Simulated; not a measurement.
# Mg2Si (Fm-3m): the gap up the ladder of methods, part 2 of 2

What gap does each level of theory give for Mg2Si (Fm-3m), and in what time?

Density functionals, hybrids and G0W0, plane waves, PAW. Known limits of the many-body steps: finite bands, screening cutoff and k mesh; no spin-orbit coupling in G0W0; large ε∞ on the G0W0 mesh.

So far. Step 6 (PBE0 on the 4×4×4 mesh): Over mesh and listed points the gap is 1.210 eV, from k = Γ to k = (0.500, 0.000, 0.500). The least direct gap found is 3.189 eV, at k = Γ. PBE0 against HSE06: 1.210 − 0.573 = +0.637 eV, with the same mesh, files and cutoff, and both edges at the same k points. Step 7 (DDH-PBE0 on the 4×4×4 mesh): Over mesh and listed points the gap is 0.438 eV, from k = Γ to k = (0.500, 0.000, 0.500). The least direct gap found is 2.209 eV, at k = Γ.

In doubt: masses and optical values from hybrid runs of this build are listed as unsure (step 9), which bears on the screening that GW takes from such a start.

**8. G0W0@PBE, 4×4×4 mesh, 411 empty bands, screening to 200 eV, PAW set soft_1 files**

G0W0 replaces the xc potential by a self-energy built once from the orbitals of the start. Levels are corrected in the window of bands that the input names, at points of the mesh.

This step: G0W0 on PBE, plane waves, PAW; PAW set soft_1.

Input file input.yaml:

```yaml
crystal:
  lattice:
    - [0.0, 3.175, 3.175]
    - [3.175, 0.0, 3.175]
    - [3.175, 3.175, 0.0]
  atoms:
    - { symbol: Mg, position: [0.25, 0.25, 0.25] }
    - { symbol: Mg, position: [0.75, 0.75, 0.75] }
    - { symbol: Si, position: [0.0, 0.0, 0.0] }
kpoints:
  mp_grid: { grid: [4, 4, 4] }
hamiltonian:
  xc: pbe
  pseudopotentials: { kind: paw, paw: { folder: soft_1 } }
scf:
  occupations: { method: fixed }
gw:
  n_empty_bands: 411
  ecut_chi: 200.0
  qp_bands: [v2, c2]
  qp_kpoints: band_edges
  screening: { model: contour_deformation }
```

Command:

```
dft run input.yaml --threads 3 --pin off --max-ram 92160MiB --backend cuda --events-out ev --progress --plain --runs-dir out --devices 1 --max-vram 13GiB
```

Numbers of over 12 decimals in the logs are rounded to 6 here.

The program printed:

```text
GPUs: using 1 of 1 available (devices: 1).
[...]
GPU FFT provider: cuFFT
GPU libraries: cuBLAS 13.8.2, cuFFT 12.4.0, cuSOLVER 12.3.4
Crystal: 3 atoms, lattice volume = 64.012 Å³
Basis set: ecut = 420 eV, 1243 PW (Γ)
Bands: 16, of which v1, the nominal top of the filled ones, is band 12 counted from 1 (11 counted from 0)
Symmetry: 48 space group operations
[...]
k-points: 8 of 64
[...]
1    14      8.8918    -5.3999    -4.2269    -9.5774  0.7419     8.8425     8.8425  root
[...]
6    11      3.9486   -12.8670     1.6509   -10.6662  0.7205     3.3928     3.3987  root
     6    12      3.9486   -12.8670     1.6509   -10.6662  0.7205     3.3928     3.3987  root
     6    13      6.0763    -4.7740    -3.4835    -8.0995  0.7638     5.9185     5.9183  root
     6    14      6.2799    -6.2914    -3.5694    -9.8326  0.7575     6.2518     6.2518  root
[key lines of the parts left out:]
SCF converged after 6 iterations
Free energy (F): -4483.732610 eV
Fermi energy:    5.902949 eV
```

Wall time 15 s (1 × NVIDIA H100 80GB HBM3 (shared by 6 runs) with 3 threads of AMD EPYC 7R13 (Zen 3), shared host); peak memory 1.3 GiB; 17 s of CPU time.

This step gave:

```
bands summed                                    : 423
RPA ε∞ on this mesh (eigenvalues)               : 28.22, 28.22, 28.22
plane waves in the screening matrix             : 411
G0W0 gap over the corrected points              : 0.5474 eV
k of the valence top                            : 0, 0, 0
k of the conduction bottom                      : 0, -0.5, -0.5
starting gap on the mesh                        : 0.1733 eV
Z at the valence top                            : 0.7409
Z at the conduction bottom                      : 0.7638
least direct G0W0 gap over the corrected points : 2.368 eV
```

Over 6 of 8 irreducible mesh points the G0W0 gap is 0.547 eV, from k = Γ to k = (0.000, -0.500, -0.500). The PBE gap of this run on the mesh is 0.173 eV. The two states that bound the G0W0 gap lie that far apart at the start, so the correction of the gap is 0.547 − 0.173 = +0.374 eV.

**9. G0W0@HSE06, 4×4×4 mesh, 191 empty bands, screening to 120 eV, PAW set soft_1 files**

This step: G0W0 on HSE06, plane waves, PAW; PAW set soft_1.

input.yaml, as its differences from that of step 8:

```diff
@@ -12,3 +12,3 @@
 hamiltonian:
-  xc: pbe
+  xc: hse06
   pseudopotentials: { kind: paw, paw: { folder: soft_1 } }
@@ -17,4 +17,4 @@
 gw:
-  n_empty_bands: 411
-  ecut_chi: 200.0
+  n_empty_bands: 191
+  ecut_chi: 120
   qp_bands: [v2, c2]
```

The program printed:

```text
GPUs: using 1 of 1 available (devices: 1).
[...]
GPU FFT provider: cuFFT
GPU libraries: cuBLAS 13.8.2, cuFFT 12.4.0, cuSOLVER 12.3.4
Crystal: 3 atoms, lattice volume = 64.012 Å³
Basis set: ecut = 420 eV, 1243 PW (Γ)
Bands: 16, of which v1, the nominal top of the filled ones, is band 12 counted from 1 (11 counted from 0)
Symmetry: 48 space group operations
[...]
k-points: 8 of 64
[...]
1    13      7.8809    -6.4153    -3.8600   -10.1456  0.7717     7.7513     7.7511  root
     1    14      9.2399    -5.2845    -4.0314    -9.1310  0.7633     9.0555     9.0550  root
[...]
6    11      3.4562   -12.8754     1.5697   -11.1255  0.7439     3.2755     3.2760  root
     6    12      3.4562   -12.8754     1.5697   -11.1255  0.7439     3.2755     3.2760  root
     6    13      6.1987    -4.6654    -3.3919    -7.8974  0.7848     6.0391     6.0388  root
     6    14      6.5057    -6.1238    -3.4708    -9.5081  0.7791     6.4193     6.4192  root
[key lines of the parts left out:]
Free energy (F): -4484.866282 eV
Fermi energy:    5.625892 eV
```

Run time: 21 s. Hardware: 1 × NVIDIA H100 80GB HBM3 (shared by 6 runs) with 3 threads; peak memory 1.2 GiB.

Numbers from this step:

```
bands summed                                    : 203
RPA ε∞ on this mesh (eigenvalues)               : 18.11, 18.11, 18.11
plane waves in the screening matrix             : 181
G0W0 gap over the corrected points              : 0.6816 eV
k of the valence top                            : 0, 0, 0
k of the conduction bottom                      : 0, -0.5, -0.5
starting gap on the mesh                        : 0.5728 eV
Z at the valence top                            : 0.7647
Z at the conduction bottom                      : 0.7848
least direct G0W0 gap over the corrected points : 2.633 eV
```

Over 6 of 8 irreducible mesh points the G0W0 gap is 0.682 eV, from k = Γ to k = (0.000, -0.500, -0.500). The HSE06 gap of this run on the mesh is 0.573 eV. The two states that bound the G0W0 gap lie that far apart at the start, so the correction of the gap is 0.682 − 0.573 = +0.109 eV. G0W0@HSE06 against G0W0@PBE with 203 bands (a further run, in the table below): 0.682 − 0.504 = +0.178 eV, with the same mesh, files and cutoffs, and both edges at the same k points.

**10. G0W0@LDA, 4×4×4 mesh, 191 empty bands, screening to 120 eV, PAW set soft_1 files**

This step: G0W0 on LDA, plane waves, PAW; PAW set soft_1.

input.yaml, as its differences from that of step 9:

```diff
@@ -12,4 +12,4 @@
 hamiltonian:
-  xc: hse06
-  pseudopotentials: { kind: paw, paw: { folder: soft_1 } }
+  xc: lda
+  pseudopotentials: { kind: paw, paw: { folder: soft_1 }, xc_functional: pbe }
 scf:
```

The program printed:

```text
GPUs: using 1 of 1 available (devices: 1).
[...]
GPU FFT provider: cuFFT
GPU libraries: cuBLAS 13.8.2, cuFFT 12.4.0, cuSOLVER 12.3.4
Crystal: 3 atoms, lattice volume = 64.012 Å³
Basis set: ecut = 420 eV, 1243 PW (Γ)
Bands: 16, of which v1, the nominal top of the filled ones, is band 12 counted from 1 (11 counted from 0)
Symmetry: 48 space group operations
[...]
k-points: 8 of 64
[...]
1    14      8.6650    -5.4619    -4.2685    -9.8604  0.7408     8.7953     8.7951  root
[...]
6    11      3.7701   -12.8751     1.6301   -10.8715  0.7195     3.3939     3.3966  root
     6    12      3.7701   -12.8751     1.6301   -10.8715  0.7195     3.3939     3.3966  root
     6    13      5.8546    -4.8017    -3.5188    -8.3426  0.7622     5.8769     5.8769  root
     6    14      5.9977    -6.4067    -3.5924   -10.1880  0.7561     6.1869     6.1865  root
[key lines of the parts left out:]
SCF converged after 6 iterations
Free energy (F): -4412.184451 eV
Fermi energy:    5.737806 eV
```

It took 12 s on 1 × NVIDIA H100 80GB HBM3 (shared by 6 runs) with 3 threads; peak memory 1.1 GiB; 7.7 s of CPU time.

Numbers from this step:

```
bands summed                                    : 203
RPA ε∞ on this mesh (eigenvalues)               : 31.71, 31.71, 31.71
plane waves in the screening matrix             : 181
G0W0 gap over the corrected points              : 0.4728 eV
k of the valence top                            : 0, 0, 0
k of the conduction bottom                      : 0, -0.5, -0.5
starting gap on the mesh                        : 0.1168 eV
Z at the valence top                            : 0.7395
Z at the conduction bottom                      : 0.7622
least direct G0W0 gap over the corrected points : 2.281 eV
```

Over 6 of 8 irreducible mesh points the G0W0 gap is 0.473 eV, from k = Γ to k = (0.000, -0.500, -0.500). The LDA gap of this run on the mesh is 0.117 eV. The two states that bound the G0W0 gap lie that far apart at the start, so the correction of the gap is 0.473 − 0.117 = +0.356 eV. G0W0@LDA against G0W0@HSE06 with 203 bands: 0.473 − 0.682 = −0.209 eV, with the same mesh, files and cutoffs, and both edges at the same k points.

**11. The ladder**

Each gap is the least one over the points named; times are wall times on shared hosts, not benchmarks. A G0W0 time includes the run's own self-consistent start. Runs with listed points see these and the mesh alone, so an edge that moves elsewhere is missed. Rows marked * are further runs, not shown as steps, whose inputs differ from the G0W0 step on the same start in the columns given; solver thresholds can differ too. Symmetry makes (0.500, 0.000, 0.500) and (0.000, -0.500, -0.500) one point.

| level | mesh | files, cutoff | bands summed, screening | points | gap (eV) | valence top | conduction bottom | least direct gap (eV) | time |
| --- | --- | --- | --- | --- | --- | --- | --- | --- | --- |
| LDA | 6×6×6 | soft_1 PAW, 420 eV | - | mesh and listed points | 0.157 | Γ | (0.500, 0.000, 0.500) | 1.730 | 10 s |
| PBEsol | 6×6×6 | soft_1 PAW, 420 eV | - | mesh and listed points | 0.120 | Γ | (0.500, 0.000, 0.500) | 1.807 | 8.2 s |
| PBE | 6×6×6 | soft_1 PAW, 420 eV | - | mesh and path | 0.204 | Γ | (0.500, 0.000, 0.500) | 1.878 | 2.7 s |
| HSE06 | 4×4×4 | soft_1 PAW, 420 eV | - | mesh and listed points | 0.573 | Γ | (0.500, 0.000, 0.500) | 2.532 | 12 s |
| PBE0 | 4×4×4 | soft_1 PAW, 420 eV | - | mesh and listed points | 1.210 | Γ | (0.500, 0.000, 0.500) | 3.189 | 13 s |
| DDH-PBE0 | 4×4×4 | soft_1 PAW, 420 eV | - | mesh and listed points | 0.438 | Γ | (0.500, 0.000, 0.500) | 2.209 | 31 s |
| G0W0@PBE* | 4×4×4 | soft_1 PAW, 420 eV | 79, 60 eV | 6 of 8 irreducible mesh points | 0.373 | Γ | (0.000, -0.500, -0.500) | 2.319 | 9.7 s |
| G0W0@PBE* | 4×4×4 | soft_1 PAW, 420 eV | 203, 120 eV | 6 of 8 irreducible mesh points | 0.504 | Γ | (0.000, -0.500, -0.500) | 2.359 | 16 s |
| G0W0@PBE | 4×4×4 | soft_1 PAW, 420 eV | 423, 200 eV | 6 of 8 irreducible mesh points | 0.547 | Γ | (0.000, -0.500, -0.500) | 2.368 | 15 s |
| G0W0@HSE06 | 4×4×4 | soft_1 PAW, 420 eV | 203, 120 eV | 6 of 8 irreducible mesh points | 0.682 | Γ | (0.000, -0.500, -0.500) | 2.633 | 21 s |
| G0W0@LDA | 4×4×4 | soft_1 PAW, 420 eV | 203, 120 eV | 6 of 8 irreducible mesh points | 0.473 | Γ | (0.000, -0.500, -0.500) | 2.281 | 12 s |

**12. Summary of results**

* LDA, over mesh and listed points: 0.157 eV
* PBEsol, over mesh and listed points: 0.120 eV
* PBE, over mesh and path: 0.204 eV
* HSE06, over mesh and listed points: 0.573 eV
* PBE0, over mesh and listed points: 1.210 eV
* DDH-PBE0, over mesh and listed points: 0.438 eV
* G0W0@PBE (423 bands, 4×4×4), over 6 of 8 irreducible mesh points: 0.547 eV
* G0W0@HSE06, over 6 of 8 irreducible mesh points: 0.682 eV
* G0W0@LDA, over 6 of 8 irreducible mesh points: 0.473 eV
* known limits: finite bands, screening cutoff and k mesh; no spin-orbit coupling in G0W0; large ε∞ on the G0W0 mesh

What this shows: The rows run from 0.120 eV (PBEsol) to 1.210 eV (PBE0). They differ in mesh, bands and screening cutoff of G0W0 and the points over which the gap was sought as well as in level, so only pairs that share these are like for like. PBEsol against LDA: 0.120 − 0.157 = −0.037 eV, with the same mesh, files and cutoff, and both edges at the same k points. PBE0 against HSE06: 1.210 − 0.573 = +0.637 eV, with the same mesh, files and cutoff, and both edges at the same k points. DDH-PBE0 against PBE0: 0.438 − 1.210 = −0.772 eV, with the same mesh, files and cutoff, and both edges at the same k points. G0W0@HSE06 against G0W0@PBE with 203 bands: 0.682 − 0.504 = +0.178 eV, with the same mesh, files and cutoffs, and both edges at the same k points. G0W0@LDA against G0W0@HSE06 with 203 bands: 0.473 − 0.682 = −0.209 eV, with the same mesh, files and cutoffs, and both edges at the same k points. The dielectric-dependent hybrid took 0.065 of exact exchange, against 0.25 in PBE0. G0W0@PBE (423 bands, 4×4×4) moves the gap of its own start on the mesh by 0.547 − 0.173 = +0.374 eV, between the same two levels. Both edges that PBE shows over mesh and path lie at k points where levels were corrected. Levels at other points were not corrected, so a lower G0W0 gap elsewhere in the zone is not ruled out. G0W0@HSE06 moves the gap of its own start on the mesh by 0.682 − 0.573 = +0.109 eV, between the same two levels. Both edges that HSE06 shows over mesh and listed points lie at k points where levels were corrected. Levels at other points were not corrected, so a lower G0W0 gap elsewhere in the zone is not ruled out. G0W0@LDA moves the gap of its own start on the mesh by 0.473 − 0.117 = +0.356 eV, between the same two levels. Both edges that LDA shows over mesh and listed points lie at k points where levels were corrected. Levels at other points were not corrected, so a lower G0W0 gap elsewhere in the zone is not ruled out. For G0W0@PBE: from 79 bands and 60 eV to 423 bands and 200 eV the gap moves by 0.547 − 0.373 = +0.174 eV (rung by rung 0.373, 0.504, 0.547 eV); bands and screening cutoff rise together, so their parts are not told apart. A line in one over the bands through the two highest rungs gives 0.547 + (0.547 − 0.504) × 203 / (423 − 203) = 0.587 eV, and through the pair below 0.504 + (0.504 − 0.373) × 79 / (203 − 79) = 0.587 eV. The two agree within 0.03 eV and the same two states bound the gap in each rung, so 0.587 eV is taken as an estimate of the limit on this mesh. The other G0W0 rows are shown at one basis each (203 bands), so their distance from the limit is not known here. The G0W0 runs are scalar-relativistic. The largest eigenvalue of the RPA ε∞ is large: 28 in G0W0@PBE (4×4×4, 423 bands), 32 in G0W0@LDA (4×4×4, 203 bands), 28 in G0W0@PBE (4×4×4, 79 bands) and 28 in G0W0@PBE (4×4×4, 203 bands). A perturbation-theory run of this series on PBE, not shown as a step (6×6×6 (response on 512 points) mesh, soft_1 PAW), gives 15.3, so a mesh with so large a value overstates the long-range screening, which bears on the G0W0 gap by an amount not known here. No pair of G0W0 runs that differ in the mesh alone is shown (4×4×4 is a supercell whose nearest images lie 18 Å apart), so the error from the mesh is not known here. G0W0@PBE runs of this series with other atomic data on the same mesh, not shown as steps, give 0.525 eV (hard PAW, 620 eV, 203 bands, screening to 120 eV; the table's row with the same empty bands and screening cutoff has 0.504 eV); where bands and cutoffs differ too, the part of the files is not isolated.

[Paths, hosts, dates, memory and timing lines, banners, echoed tables and standing remarks are left out of the program output.]

[Logs are printed without paths, hosts, clocks, repeated set-up lines and the standing remarks that a program may print on its own settings, such as how far it seeks lower states.]

[Runs of the session that timed out or met a known fault of the program may be left out.]

[Cells called generated may have been cut or substituted from an entry of the Crystallography Open Database or the Materials Project.]

[Hosts, paths, dates, database ids (printed as entryN), source tags and the programs' standing remarks are cut or masked in the printed files.]

[Where an RPA ε∞ is given, it is that of the G0W0 mesh and is not shown converged in it. Names of k-points follow the symmetry that the program found, which can be lower than the space group named. Band edges on a path are those of the sampled points; other points can move an edge, and change direct to indirect where valleys lie close.]

[Hybrid gaps are those of their k-mesh and are not shown converged in it.]
